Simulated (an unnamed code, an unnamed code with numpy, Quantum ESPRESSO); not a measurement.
# AgBr: band edges in two programs, part 4 of 4

How far can the band-edge numbers of AgBr be trusted? Compute them twice, with different programs.

Quantum ESPRESSO 7.5 and the unnamed code; DFT LDA, scalar-relativistic, plane waves, PseudoDojo norm-conserving pseudopotentials.

So far. Step 7 (Zone-centre phonons and dielectric response, Quantum …): The ε∞ is isotropic, 6.94. Mean Born charge (rows field, columns displacement), before the sum rule: Ag1 1.51, Br2 -1.51 e. Step 8 (Modes, infrared intensities and the static constant …): The highest mode in this list at Γ, 96.8 cm⁻¹, has its largest share on Br (57 % of the kinetic energy). The strongest infrared line lies at 97 cm⁻¹ (T_1u G_15 G_4- I).

The database entry behind the starting cell differs from later determinations by our own check (about 0.6 % short of the room-temperature cell), so it need not match the best structure at ambient conditions.

**9. Bands over the whole zone, the unnamed code**

This step: DFT LDA, scalar-relativistic, plane waves, PseudoDojo norm-conserving pseudopotentials (unnamed code).

Contents of input.yaml:

```yaml
crystal:
  lattice:
    - [0.0, 2.7916558, 2.7916558]
    - [2.7916558, 0.0, 2.7916558]
    - [2.7916558, 2.7916558, 0.0]
  atoms:
    - { symbol: Ag, position: [0.0, 0.0, 0.0] }
    - { symbol: Br, position: [0.5, 0.5, 0.5] }
kpoints:
  mp_grid: { grid: [10, 10, 10] }
  band_path:
    path:
      - [[0.0, 0.0, 0.0], [0.5, 0.0, 0.5], [0.625, 0.25, 0.625]]
      - [[0.375, 0.375, 0.75], [0.0, 0.0, 0.0], [0.5, 0.5, 0.5], [0.5, 0.25, 0.75], [0.5, 0.0, 0.5]]
    npoints: 8
hamiltonian:
  xc: lda
  pseudopotentials: { kind: nc, accuracy: standard }
scf:
  occupations: { method: gaussian, width: 0.01 }
  n_extra_bands: 8
output:
  eigenvalues: true
  boltztrap: { nscf_kmesh: [20, 20, 20] }
basis:
  ecutwfc: 1170.09
checkpoint:
  read: start.run
  write: ck
  compress: false
  write_wavefunctions: false
  write_every: 100000
```

On the command line:

```console
$ dft run input.yaml --threads 4 --pin off --max-ram 9216MiB --backend cpu --events-out ev --progress --plain --runs-dir out
```

The log of the run:

```text
scf.n_extra_bands = 8 over 13 filled bands (N_el = 26.0): the run solves 21 bands
Engine: dft, aarch64-unknown-linux-gnu
Pseudopotentials: kind: nc
Pseudopotential: Ag, nc, valence charge 19, recommended cutoff 1170.089609 eV (normal), Ag.nc.paw (PseudoDojo's, or run here from an input of PseudoDojo's; its table is named by hamiltonian.pseudopotentials.accuracy)
[...]
--- Band table (eV; the first three rows and the last of 47) ---
  k-point 0: bands = [... 9 lower, 6.1441, 7.1488, 7.1488, 7.1488, 9.7721, 19.2362, 19.2362, 19.2362, ... 4 higher]
  k-point 1: bands = [... 9 lower, 6.1767, 6.8164, 7.5261, 7.5261, 10.4379, 18.1072, 19.0318, 19.0318, ... 4 higher]
  k-point 2: bands = [... 9 lower, 6.2702, 6.6851, 8.1661, 8.1661, 11.6174, 16.8333, 18.0286, 18.0286, ... 4 higher]
  k-point 46: bands = [... 9 lower, 6.6965, 6.6977, 6.7574, 7.4946, 12.7111, 16.5990, 16.8478, 17.3304, ... 4 higher]
[key lines of the parts left out:]
SCF converged after 2 iterations
Free energy (F): -4647.349221 eV
Fermi energy:    9.582197 eV
```

Elapsed: 10 s, on 4 threads of Arm Neoverse V1, shared host; peak memory 0.7 GiB; 39 s of CPU time.

This step gave:

```
free energy                         : -4647.3492 eV
energy per atom                     : -2323.6746 eV
direct gap on the ground-state mesh : 2.623 eV
```

The electronic bands at the labelled points (eV, zero at the Fermi level of the run; v1 is the highest filled band, c1 the lowest empty one):

| point | v4 | v3 | v2 | v1 | c1 | c2 |
| --- | --- | --- | --- | --- | --- | --- |
| Γ | -3.44 | -2.43 | -2.43 | -2.43 | 0.19 | 9.65 |
| halfway | -3.34 | -2.34 | -2.34 | -2.12 | 3.05 | 6.29 |
| X | -3.24 | -2.92 | -2.92 | -2.76 | 0.97 | 6.61 |
| halfway | -2.94 | -2.87 | -2.62 | -2.53 | 1.44 | 6.63 |
| U | -2.99 | -2.73 | -2.52 | -1.63 | 2.49 | 6.47 |
| jump to K | -2.99 | -2.73 | -2.52 | -1.63 | 2.49 | 6.47 |
| halfway | -3.14 | -2.58 | -2.25 | -0.44 | 3.56 | 6.09 |
| Γ | -3.44 | -2.43 | -2.43 | -2.43 | 0.19 | 9.65 |
| halfway | -3.25 | -2.87 | -1.10 | -1.10 | 2.55 | 6.79 |
| L | -3.05 | -2.66 | -0.19 | -0.19 | 3.07 | 6.23 |
| halfway | -3.05 | -2.73 | -1.60 | -0.95 | 4.21 | 4.74 |
| W | -2.88 | -2.83 | -2.83 | -2.05 | 3.54 | 6.75 |
| halfway | -2.92 | -2.90 | -2.87 | -2.29 | 1.96 | 6.72 |
| X | -3.24 | -2.92 | -2.92 | -2.76 | 0.97 | 6.61 |

The electronic bands as a text plot (rows in eV, shown from -6.3 to 4.6 only):

```
    4.4 |                     ++                     ++
    4.0 |                   ++                       + +
    3.5 |                  +    +                   +   ++++
    3.0 |     ++                             +++++++        +
    2.6 |    +  ++        +      ++         +
    2.1 |                +                                   +
    1.7 |  ++     +     +          ++      +                  +
    1.2 |          ++ ++                 ++                    ++
    0.8 | +          +               +
    0.3 |+                            +++
   -0.1 |                     **                ****
   -0.6 |                   **  *            ***    **
   -1.0 |                  *     **         *        **
   -1.5 |                 *        **      *          ***
   -2.0 |    *****       *           *   **            * ****
   -2.4 |************  ******************               *    ***
   -2.9 |         ************** ****    ************************
   -3.3 |***************************************     ***      ***
   -3.8 | *************          *****  ***                    **
   -4.2 |  **          ***    ***  **      *                 ***
   -4.7 |               ***********         ****     *********
   -5.1 |    ***   ********                 *   ******  *********
   -5.6 |       ***        ******            **       **
   -6.1 |                                      *******
         Γ           X  U|K            Γ         L        W     X
```

On this path the gap is indirect, 0.38 eV, with the valence top at L and the conduction bottom at Γ. The least direct gap is 2.62 eV.

**10. Effective masses, the unnamed code**

input.yaml, the sections that differ from step 9:

```yaml
kpoints:
  mp_grid: { grid: [10, 10, 10] }
output:
  eigenvalues: true
  eigenstates:
    kpoints:
      - [0.0, 0.0, 0.0]
      - [0.0, 0.003554447, 0.003554447]
      - [0.003554447, 0.0, 0.003554447]
      - [0.003554447, 0.003554447, 0.0]
      - [0.002513373, 0.002513373, 0.005026747]
      - [-0.002513373, 0.002513373, 0.0]
      - [0.002513373, 0.005026747, 0.002513373]
      - [-0.002513373, 0.0, 0.002513373]
      [... 151 more points cut here ...]
# crystal, hamiltonian, scf, basis, checkpoint: as in step 9
```

The log of the run:

```text
[...]
Crystal: 2 atoms, lattice volume = 43.513 Å³
Basis set: ecut = 1170.09 eV, 3839 PW (Γ)
Bands: 21, of which v1, the nominal top of the filled ones, is band 13 counted from 1 (12 counted from 0)
Symmetry: 48 space group operations
[...]
k-points: 47 of 1000
[...]
--- Band table (eV; the first three rows and the last of 47) ---
  k-point 0: bands = [... 9 lower, 6.1441, 7.1488, 7.1488, 7.1488, 9.7721, 19.2362, 19.2362, 19.2362, ... 4 higher]
  k-point 1: bands = [... 9 lower, 6.1767, 6.8164, 7.5261, 7.5261, 10.4379, 18.1072, 19.0318, 19.0318, ... 4 higher]
  k-point 2: bands = [... 9 lower, 6.2702, 6.6851, 8.1661, 8.1661, 11.6174, 16.8333, 18.0286, 18.0286, ... 4 higher]
  k-point 46: bands = [... 9 lower, 6.6965, 6.6977, 6.7574, 7.4946, 12.7111, 16.5990, 16.8478, 17.3304, ... 4 higher]
[key lines of the parts left out:]
SCF converged after 2 iterations
Free energy (F): -4647.349221 eV
Fermi energy:    9.582197 eV
```

Elapsed: 7 s, on 4 threads; peak memory 0.55 GiB.

Numbers from this step:

- gap: 0.3803 eV

Principal masses from central differences at 0.008 and 0.03 1/Å; none where several bands meet, where no mass tensor could be fitted or where the gap at the point is too small for a parabola. Band extrema:

| band | point | k1 | k2 | k3 | valleys in the zone | degeneracy | E - E_VBM (eV) | direct gap there (eV) | m1 (m_e) | m2 (m_e) | m3 (m_e) | DOS mass of one valley (m_e) | conductivity mass (m_e) | non-parabolicity (1/eV) |
| --- | --- | --- | --- | --- | --- | --- | --- | --- | --- | --- | --- | --- | --- | --- |
| conduction | Γ | 0 | 0 | 0 | 1 | 1 | 0.3803 | 2.623 | 0.174 | 0.174 | 0.174 | 0.174 | 0.174 | - |
| conduction | X | 0 | -0.5 | -0.5 | 3 | 1 | 1.158 | 3.731 | 0.288 | 0.288 | 0.456 | 0.336 | 0.328 | - |
| valence | L | 0 | 0 | -0.5 | 4 | 2 | 0 | 3.26 | - | - | - | - | - | - |

Cartesian directions of the cell. Directional masses, by row:

| band | point | branch from the edge | offset from the edge (eV) | m along 100 (m_e) | m along 010 (m_e) | m along 001 (m_e) | m along 110 (m_e) | m along 101 (m_e) | m along 011 (m_e) | m along 111 (m_e) |
| --- | --- | --- | --- | --- | --- | --- | --- | --- | --- | --- |
| conduction | Γ | 1 | 0 | 0.174 | 0.174 | 0.174 | 0.174 | 0.174 | 0.174 | 0.174 |
| conduction | X | 1 | 0 | 0.456 | 0.288 | 0.288 | 0.353 | 0.353 | 0.288 | 0.328 |
| valence | L | 1 | 0 | 3.67 | 3.67 | 3.67 | 0.85 | 0.759 | 0.759 | 0.505 |
| valence | L | 2 | 0 | 0.24 | 0.24 | 0.24 | 0.443 | 0.242 | 0.242 | 0.319 |

The refined gap is 0.380 eV, within a few meV of the value on the ground-state mesh.

**11. Transport from the interpolated bands, the unnamed code**

This step: DFT LDA, scalar-relativistic, plane waves, PseudoDojo norm-conserving pseudopotentials (unnamed code with numpy post-processing).

This step gave:

* gap used: 0.3803 eV

Mean of the diagonal. The Seebeck coefficient by n-type doping:

| n-type doping (cm^-3) | 300 K (μV/K) | 600 K (μV/K) | 900 K (μV/K) |
| --- | --- | --- | --- |
| 1.0e17 | -460 | -66.7 | -15.4 |
| 1.0e18 | -276 | -141 | -28 |
| 3.0e18 | -188 | -201 | -53.3 |
| 1.0e19 | -105 | -168 | -111 |
| 3.0e19 | -53.5 | -102 | -127 |
| 1.0e20 | -26.9 | -53 | -79.6 |
| 3.0e20 | -18 | -40.1 | -63.2 |
| 1.0e21 | -20 | -39.8 | - |

Mean of the diagonal. Table of Seebeck coefficient by p-type doping:

| p-type doping (cm^-3) | 300 K (μV/K) | 600 K (μV/K) | 900 K (μV/K) |
| --- | --- | --- | --- |
| 1.0e17 | 810 | -45.2 | -12.5 |
| 1.0e18 | 689 | 66.3 | 0.8 |
| 3.0e18 | 595 | 300 | 32.3 |
| 1.0e19 | 492 | 510 | 148 |
| 3.0e19 | 398 | 477 | 350 |
| 1.0e20 | 297 | 382 | 400 |
| 3.0e20 | 210 | 290 | 327 |
| 1.0e21 | 128 | 192 | 228 |

The hot, lightly doped rows show conduction by both carriers. Its onset is set by the gap, which a semilocal level does not get right.

Settings: bands on 20×20×20 points, 1607 star functions (5 a point), sums on 120×120×120; no shift of the gap.

The thermal density-of-states mass of electrons, 0.19 mₑ, agrees with 0.17 mₑ from the curvature and the valley count.

**12. Deformation potentials, the unnamed code**

Numbers from this step:

```
bulk modulus                            : 63.5 GPa
conduction volume potential             : -4.397 eV, from the deepest semicore band
valence volume potential                : -4.109 eV, from the deepest semicore band
C11                                     : 97 GPa
C12                                     : 46.8 GPa
volume deformation potential of the gap : -0.288 eV, dE_gap/dlnV
pressure coefficient of the gap         : 4.5 meV/GPa
```

Central differences at +-0.005; hydro per unit volume strain; trig: xy = yz = xz; mean over a degenerate set; potential at the nuclei: smooth potential under a Gaussian of 0.2 Å, mean over atoms; neither reference gives absolute potentials. Deformation, by row:

| strain | band | point | kx (Å⁻¹) | ky (Å⁻¹) | kz (Å⁻¹) | dE/d(strain), from the electrostatic potential at the nuclei (eV) | the same from the deepest semicore band (eV) | lowest branch less the mean (eV) | highest branch less the mean (eV) |
| --- | --- | --- | --- | --- | --- | --- | --- | --- | --- |
| hydro | conduction | Γ | 0 | 0 | 0 | -4.338 | -4.397 | - | - |
| hydro | valence | L | -0.563 | 0.563 | -0.563 | -4.05 | -4.109 | 0 | 0 |
| zz | conduction | Γ | 0 | 0 | 0 | -4.339 | -4.398 | - | - |
| zz | valence | L | -0.563 | 0.563 | -0.563 | -4.05 | -4.109 | -3.467 | 3.467 |
| trig | conduction | Γ | 0 | 0 | 0 | -0.002 | -0.001 | - | - |
| trig | valence | L | -0.563 | 0.563 | -0.563 | 0.297 | 0.298 | -1.937 | 1.937 |
| trig | valence | L | -0.563 | -0.563 | -0.563 | -0.891 | -0.89 | 0 | 0 |

One per cent more volume, by uniform scaling, moves the gap of 0.38 eV by -3 meV.

**13. Zone-centre phonons and dielectric response, the unnamed code**

Phonons follow from the second derivative of the energy, found here by linear response.

This step: DFT LDA, scalar-relativistic, plane waves, PseudoDojo norm-conserving pseudopotentials (unnamed code).

input.yaml, the sections that differ from step 10:

```yaml
scf:
  occupations: { method: fixed }
output:
  eigenvalues: true
phonons:
  method: dfpt
  dielectric: true
  rigid_motions: translations
# crystal, kpoints, hamiltonian, basis: as in step 10
# checkpoint: removed
```

The log of the run:

```text
[...]
Crystal: 2 atoms, lattice volume = 43.513 Å³
Basis set: ecut = 1170.09 eV, 3839 PW (Γ), exchange–correlation on 90×90×90 points (8 copies of the dense FFT grid, shifted against one another)
Bands: 17, of which v1, the nominal top of the filled ones, is band 13 counted from 1 (12 counted from 0)
Symmetry: 48 space group operations
k-points: 102 of 1000 (irreducible under 8 space group operations, time reversal used)
[...]
optical modes at Γ + LO–TO along q̂ = [1.0000, 0.0000, 0.0000]:
      ω (cm⁻¹)  modes    IR ((D/Å)²/amu)
[...]
optical modes at Γ + LO–TO along q̂ = [0.0000, 1.0000, 0.0000]:
      ω (cm⁻¹)  modes    IR ((D/Å)²/amu)
         96.88      2             2.2868
        132.22      1             1.1434
  optical modes at Γ + LO–TO along q̂ = [0.0000, 0.0000, 1.0000]:
      ω (cm⁻¹)  modes    IR ((D/Å)²/amu)
         96.88      2             2.2868
        132.22      1             1.1434
[key lines of the parts left out:]
SCF converged after 9 iterations
Free energy (F): -4647.349221 eV
Fermi energy:    9.391729 eV
```

Wall time 57 s (4 threads); peak memory 1.3 GiB; 3.5 min of CPU time.

This step gave:

* VBM k: 0, 0, -0.5
* CBM k: 0, 0, 0
* Γ frequencies: 0, 0, 0, 96.88, 96.88, 96.88 cm⁻¹ (negative: imaginary), no LO-TO term
* point group: m-3m
* gap on the ground-state mesh: 0.3804 eV

ε∞:

```
6.92 0.00 0.00
0.00 6.92 0.00
0.00 0.00 6.92
```

ε₀ (ions relaxed, fixed cell):

```
12.89  0.00  0.00
 0.00 12.89  0.00
 0.00  0.00 12.89
```

Born charge (rows field, columns displacement) (e), principal values of the symmetric part by kind of site:

| atom | atoms with these values | low | middle | high | mean |
| --- | --- | --- | --- | --- | --- |
| Ag1 | 1 | 1.51 | 1.51 | 1.51 | 1.51 |
| Br2 | 1 | -1.51 | -1.51 | -1.51 | -1.51 |

In full for Br2:

```
-1.51  0.00  0.00
 0.00 -1.51  0.00
 0.00  0.00 -1.51
```

The ions raise the dielectric constant from 6.92 to 12.9, as means over the axes. At Γ itself the modes leave out the LO-TO term; with it the longitudinal polar modes lie above their transverse partners.

**14. Summary of results**

| Item | Value |
| --- | --- |
| gap | 0.380 (Quantum ESPRESSO), 0.380 (unnamed code) eV |
| electron conductivity mass | 0.174 (Quantum ESPRESSO), 0.174 (unnamed code) mₑ |
| Seebeck, n-type 1e19 cm⁻³, 300 K | -105 (Quantum ESPRESSO), -105 (unnamed code) µV/K |
| Seebeck, p-type 1e19 cm⁻³, 300 K | 492 (Quantum ESPRESSO), 492 (unnamed code) µV/K |
| volume deformation potential of the gap | -0.29 (Quantum ESPRESSO), -0.288 (unnamed code) eV |
| pressure coefficient of the gap | 4.6 (Quantum ESPRESSO), 4.5 (unnamed code) meV/GPa |
| bulk modulus | 63.7 (Quantum ESPRESSO), 63.5 (unnamed code) GPa |
| C44 | 7.4 (Quantum ESPRESSO), 7.4 (unnamed code) GPa |
| ε∞ | 6.94 (Quantum ESPRESSO), 6.92 (unnamed code) |
| static dielectric constant | 12.9 (Quantum ESPRESSO), 12.9 (unnamed code) |

**Reading.** The gaps differ by 0 meV. Among the quantities of the table that exceed 0.2 in their units, and the masses, the largest relative difference is in the pressure coefficient of the gap (2.2 %), and the median over these 10 is 0.0 %. Both programs use PseudoDojo norm-conserving potentials at the same cutoff, so what differs comes mostly from numerical settings: meshes, grids and thresholds, strain sizes, and the steps for the masses, which are longer in Quantum ESPRESSO away from Γ. Potentials of a single edge depend on each program's reference level, so only differences of edges are ranked here. With so small a gap, the hot and lightly doped rows show conduction by both carriers that a wider gap would put off. The runs shown took, of CPU time, 4.6 min in the unnamed code, on shared hosts. The structure was relaxed in Quantum ESPRESSO beforehand. The strained runs behind the potentials are not shown. Semilocal functionals usually give gaps that are too small, and light masses that are too light along with them. Spin–orbit coupling is left out, which can shift and split bands of the heavier elements.

[Launcher and loader lines and one remark on files are left out of these logs.]

[Logs are printed without paths, hosts, clocks, repeated set-up lines and the standing remarks that a program may print on its own settings, such as how far it seeks lower states.]

[Hosts, paths, dates, database ids (printed as entryN), source tags and the programs' standing remarks are cut or masked in the printed files.]
